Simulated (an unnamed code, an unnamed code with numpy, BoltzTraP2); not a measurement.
# Band extrema and thermoelectric coefficients of LuF3, part 3 of 3

Wanted: the gap, valleys, effective masses and constant-relaxation-time transport of LuF3.

unnamed code; DFT LDA, scalar-relativistic, plane waves, PAW.

So far, gap on the ground-state mesh (eV): step 2 (a first look on a coarse mesh) 6.43; step 3 (relaxing cell and atoms, k-mesh 9×9×6, smearing width 0.02 eV) 6.44; step 6 (k-mesh 9×9×6, smearing width 0.01 eV, other band count) 6.44. Also electron density-of-states mass at 300 K (m_e): step 7 (Boltzmann transport at constant relaxation time) 0.519.

## Step 8: The same bands in BoltzTraP2

BoltzTraP2 reads the same dense bands, as an independent check.

This step: DFT LDA, scalar-relativistic, plane waves, PAW; rigid bands, constant relaxation time (BoltzTraP2 26.3.1).

Launch:

```console
$ btp2 -vv -n 2 interpolate -m 5 -e -0.19 -E 0.19 boltztrap.boltztrap
$ btp2 -vv -n 2 integrate interpolation.bt2 300:801:250
```

Numbers of over 12 decimals in the logs are rounded to 6 here.

What it wrote:

```text
[... loader messages cut ...]
INFO    │ successfully loaded a VASP calculation
INFO    │ Fermi energy: 0.340075
INFO    │ Number of independent second-order linear response tensors: 2
INFO    │ Nvalence (before BANDANA) = 46.0
INFO    │ BANDANA output
INFO    │ 12 0.122736 0.155182 True
INFO    │ 13 0.141687 0.164839 True
INFO    │ 14 0.154128 0.173402 True
INFO    │ 15 0.155899 0.181785 True
INFO    │ 16 0.186936 0.188976 True
INFO    │ 17 0.187596 0.192705 True
INFO    │ 18 0.187734 0.192871 True
INFO    │ 19 0.188679 0.199593 True
INFO    │ 20 0.191219 0.207538 True
INFO    │ 21 0.192453 0.207538 True
INFO    │ 22 0.197582 0.221654 True
INFO    │ 23 0.458497 0.541283 True
INFO    │ 24 0.496008 0.541283 True
INFO    │ 25 0.504389 0.588970 True
INFO    │ Nvalence (after BANDANA chops off low and high lying bands) = 22.0
INFO    │ there are 394 irreducible k points in the input
INFO    │ 1970 irreducible k points have been requested
INFO    │ 12 unique rotations
INFO    │ 23640 total k points in the sphere
INFO    │ 2115 irreducible k points have been generated
INFO    │ the interpolation took 0.407 s
INFO    │ about to save the results to <dir>
INFO    │ saving the results took 0.118 s
INFO    │ successfully loaded a BT2 calculation
INFO    │ Fermi energy: 0.340075
INFO    │ sucessfully loaded interpolation.bt2
INFO    │ rebuilding the bands took 0.58 s
INFO    │ computing the DOS took 0.312 s
INFO    │ smoothing the DOS took 0.000582 s
INFO    │ Temperatures: [300. 550. 800.]
INFO    │ Fermi level from DFT: 0.340075
INFO    │ Refined Fermi level: 0.339963
INFO    │ Intrinsic chemical potential for each T: [0.33996268 0.33996268 0.33996268]
INFO    │ Chemical potentials: [0.146069   0.14654365 0.1470183  0.14749295 0.14796759 0.14844224
INFO    │  ...
INFO    │ computing the FD moments took 0.247 s
INFO    │ trace output file: interpolation.trace
INFO    │ conductivity/seebeck output file: interpolation.condtens
INFO    │ Hall coefficient output file: interpolation.halltens
INFO    │ JSON output file: interpolation.btj
```

It took 4.8 s on 2 threads of Arm Neoverse V2, shared host; peak memory 0.51 GiB; 5.5 s of CPU time.

Resolved: 1.6 or more steps of the interpolation mesh to the thermal or Fermi wavevector, and some 400 points in the thermal shell; interpolated between the rows of .condtens and .halltens to the stated doping; y agrees with x. Transport, by row:

| T (K) | doping (cm^-3, + holes) | mu - E_VBM (eV) | S x (uV/K) | S z (uV/K) | sigma/tau x (1/(Ω m s)) | sigma/tau z (1/(Ω m s)) | kappa_e/tau x (W/(m K s)) | kappa_e/tau z (W/(m K s)) | R_H xyz, B along z (cm³/C) | resolved by the mesh |
| --- | --- | --- | --- | --- | --- | --- | --- | --- | --- | --- |
| 300 | -1.00e21 | 7.09 | -16.1 | -19.9 | 4.67e19 | 4.34e19 | 3.55e14 | 3.37e14 | -0.00637 | no |
| 300 | -3.00e20 | 6.747 | -34.5 | -27 | 1.54e19 | 1.46e19 | 1.08e14 | 1.06e14 | -0.0207 | no |
| 300 | -1.00e20 | 6.591 | -69.8 | -72.8 | 5.32e18 | 5.00e18 | 3.79e13 | 3.37e13 | -0.0634 | no |
| 300 | -3.00e19 | 6.503 | -137.6 | -139.5 | 1.65e18 | 1.53e18 | 1.03e13 | 9.12e12 | -0.207 | no |
| 300 | -1.00e19 | 6.456 | -216.6 | -223 | 5.51e17 | 4.94e17 | 3.26e12 | 2.83e12 | -0.623 | no |
| 300 | -1.00e18 | 6.387 | -404.2 | -421.2 | 5.51e16 | 4.68e16 | 3.28e11 | 2.52e11 | -6.24 | no |
| 300 | 1.00e18 | 0.135 | 663.5 | 671.2 | 8.34e15 | 2.05e16 | 4.62e10 | 1.28e11 | 4.4 | yes |
| 300 | 1.00e19 | 0.0751 | 465.8 | 473.6 | 8.33e16 | 2.05e17 | 4.64e11 | 1.28e12 | 0.438 | yes |
| 300 | 3.00e19 | 0.0458 | 372.6 | 380.6 | 2.48e17 | 6.11e17 | 1.39e12 | 3.83e12 | 0.144 | yes |
| 300 | 1.00e20 | 0.0116 | 273.5 | 282.2 | 8.15e17 | 2.01e18 | 4.58e12 | 1.27e13 | 0.0413 | yes |
| 300 | 3.00e20 | -0.0246 | 190.3 | 200.8 | 2.34e18 | 5.85e18 | 1.34e13 | 3.75e13 | 0.012 | yes |
| 300 | 1.00e21 | -0.0769 | 113.8 | 127.4 | 6.87e18 | 1.81e19 | 4.03e13 | 1.17e14 | 0.00215 | yes |
| 550 | -1.00e21 | 7.077 | -34.3 | -38.3 | 4.64e19 | 4.41e19 | 6.30e14 | 6.68e14 | -0.00637 | yes |
| 550 | -3.00e20 | 6.742 | -62 | -63.2 | 1.52e19 | 1.45e19 | 1.91e14 | 1.83e14 | -0.0208 | no |
| 550 | -1.00e20 | 6.58 | -118.3 | -120.2 | 5.34e18 | 4.98e18 | 6.11e13 | 5.77e13 | -0.0623 | no |
| 550 | -3.00e19 | 6.477 | -202.7 | -205 | 1.63e18 | 1.51e18 | 1.73e13 | 1.61e13 | -0.207 | yes |
| 550 | -1.00e19 | 6.412 | -290.9 | -294.7 | 5.46e17 | 4.99e17 | 5.65e12 | 5.14e12 | -0.622 | yes |
| 550 | -1.00e18 | 6.296 | -486 | -491.3 | 5.47e16 | 4.95e16 | 5.59e11 | 5.00e11 | -6.22 | yes |
| 550 | 1.00e18 | 0.3021 | 757.6 | 774.6 | 6.38e15 | 1.72e16 | 5.84e10 | 1.72e11 | 2.89 | yes |
| 550 | 1.00e19 | 0.1928 | 559.5 | 576.5 | 6.37e16 | 1.72e17 | 5.85e11 | 1.73e12 | 0.288 | yes |
| 550 | 3.00e19 | 0.1403 | 465.3 | 482.4 | 1.91e17 | 5.15e17 | 1.75e12 | 5.18e12 | 0.095 | yes |
| 550 | 1.00e20 | 0.0817 | 363.1 | 380.3 | 6.28e17 | 1.70e18 | 5.80e12 | 1.71e13 | 0.0274 | yes |
| 550 | 3.00e20 | 0.0256 | 272.7 | 290.1 | 1.83e18 | 5.02e18 | 1.71e13 | 5.04e13 | 0.00816 | yes |
| 550 | 1.00e21 | -0.0442 | 181.3 | 198.9 | 5.56e18 | 1.58e19 | 5.40e13 | 1.58e14 | 0.00157 | yes |
| 800 | -1.00e21 | 7.051 | -52.1 | -66.6 | 4.41e19 | 4.34e19 | 8.56e14 | 1.06e15 | -0.00662 | yes |
| 800 | -3.00e20 | 6.732 | -89.6 | -91.7 | 1.50e19 | 1.44e19 | 2.67e14 | 2.60e14 | -0.0209 | yes |
| 800 | -1.00e20 | 6.56 | -155.9 | -158.6 | 5.26e18 | 4.94e18 | 8.41e13 | 8.03e13 | -0.0623 | no |
| 800 | -3.00e19 | 6.439 | -247.6 | -250.5 | 1.60e18 | 1.49e18 | 2.42e13 | 2.29e13 | -0.208 | yes |
| 800 | -1.00e19 | 6.352 | -338.5 | -341.9 | 5.37e17 | 4.97e17 | 7.97e12 | 7.47e12 | -0.623 | yes |
| 800 | -1.00e18 | 6.188 | -535.1 | -538.8 | 5.38e16 | 4.96e16 | 7.91e11 | 7.36e11 | -6.23 | yes |
| 800 | 1.00e18 | 0.4931 | 818.1 | 830.9 | 4.92e15 | 1.42e16 | 6.08e10 | 1.69e11 | 1.75 | yes |
| 800 | 1.00e19 | 0.3342 | 619.8 | 632.7 | 4.92e16 | 1.42e17 | 6.09e11 | 1.69e12 | 0.174 | yes |
| 800 | 3.00e19 | 0.2582 | 525.4 | 538.2 | 1.47e17 | 4.25e17 | 1.82e12 | 5.05e12 | 0.0575 | yes |
| 800 | 1.00e20 | 0.1743 | 422.5 | 435.1 | 4.87e17 | 1.41e18 | 6.05e12 | 1.68e13 | 0.0166 | yes |
| 800 | 3.00e20 | 0.096 | 330 | 342.3 | 1.43e18 | 4.18e18 | 1.79e13 | 4.95e13 | 0.00489 | yes |
| 800 | 1.00e21 | 0.0046 | 233.3 | 244.2 | 4.48e18 | 1.34e19 | 5.74e13 | 1.57e14 | 8.71e-4 | yes |

Where its mesh resolves the carriers it lies within 2 µV/K of the own sums, in the mean over directions.

## Step 9: Transport again, with the gap or the interpolation changed

Another number of star functions tests whether the interpolation has settled.

This step: DFT LDA, scalar-relativistic, plane waves, PAW (unnamed code with numpy post-processing).

Numbers from this step:

```yaml
electron_density_of_states_mass_at_300_k: 0.524 m_e, all valleys; rough where light
```

Mean of the diagonal. Table of Seebeck coefficient by n-type doping:

```
n-type doping (cm^-3)  300 K (μV/K)  600 K (μV/K)  900 K (μV/K)
               1.0e17          -607          -696          -749
               1.0e18          -409          -498          -551
               3.0e18          -316          -403          -457
               1.0e19          -217          -302          -354
               3.0e19             -          -212          -263
               1.0e20         -69.7          -126          -170
               3.0e20         -35.3         -69.2          -102
               1.0e21         -17.6         -39.9         -65.5
```

Mean of the diagonal. Seebeck coefficient against p-type doping:

| p-type doping (cm^-3) | 300 K (μV/K) | 600 K (μV/K) | 900 K (μV/K) |
| --- | --- | --- | --- |
| 1.0e17 | 865 | 976 | 1039 |
| 1.0e18 | 667 | 778 | 841 |
| 3.0e18 | 572 | 683 | 746 |
| 1.0e19 | 469 | 580 | 643 |
| 3.0e19 | 376 | 485 | 548 |
| 1.0e20 | 277 | 383 | 445 |
| 3.0e20 | 194 | 292 | 352 |
| 1.0e21 | 119 | 199 | 253 |

Settings: bands on 18×18×12 points, 918 star functions (2 a point), sums on 70×70×50; no shift of the gap.

For p-type 1e18 cm⁻³ at 900 K the Seebeck coefficient goes from 841 to 841 µV/K.

## Step 10: Outcome

* gap: 6.445 eV, indirect
* valence-band maximum: K
* conduction-band minimum: Γ
* electron masses (mₑ): 0.503, 0.503, 0.533
* hole masses (mₑ): 1.1, 2.56, 2.57
* hole valleys: 2
* Seebeck coefficient at 300 K, n-type 1e19 cm⁻³ (x, y, z): -218, -218, -216 µV/K
* Seebeck coefficient at 300 K, p-type 1e19 cm⁻³ (x, y, z): 466, 466, 476 µV/K

LuF3 has an indirect gap of 6.44 eV at this level, from K to Γ, with conductivity masses of 0.51 mₑ (from the curvature) for electrons and 1.8 mₑ for holes. The conduction valley is nearly isotropic. At 1e20 cm⁻³ and 300 K the power factor over τ is larger for holes, by a factor of 3.7; equal relaxation times are assumed, which favours heavy bands. BoltzTraP2 and the finer own interpolation differ by 1 µV/K in the median over 6 shared points, 1 at most. Between 1e17 and 1e18 cm⁻³ the Seebeck coefficient of holes falls by 198 µV/K, the (k/e) ln 10 = 198 µV/K a decade of a non-degenerate gas. Holes in wide-gap halides tend to trap themselves and hop, and such crystals are hard to dope, so the p-type rows are formal. Semilocal functionals usually give gaps that are too small, and light masses that are too light along with them. Spin–orbit coupling is left out, which can shift and split bands of the heavier elements. Heavy hole masses rest on level differences of a few meV, which the changing plane-wave count disturbs at this cutoff; they can be off by a quarter.

[Launcher and loader lines and one remark on files are left out of these logs.]

[Logs are printed without paths, hosts, clocks, repeated set-up lines and the standing remarks that a program may print on its own settings, such as how far it seeks lower states.]

[Hosts, paths, dates, database ids (printed as entryN), source tags and the programs' standing remarks are cut or masked in the printed files.]
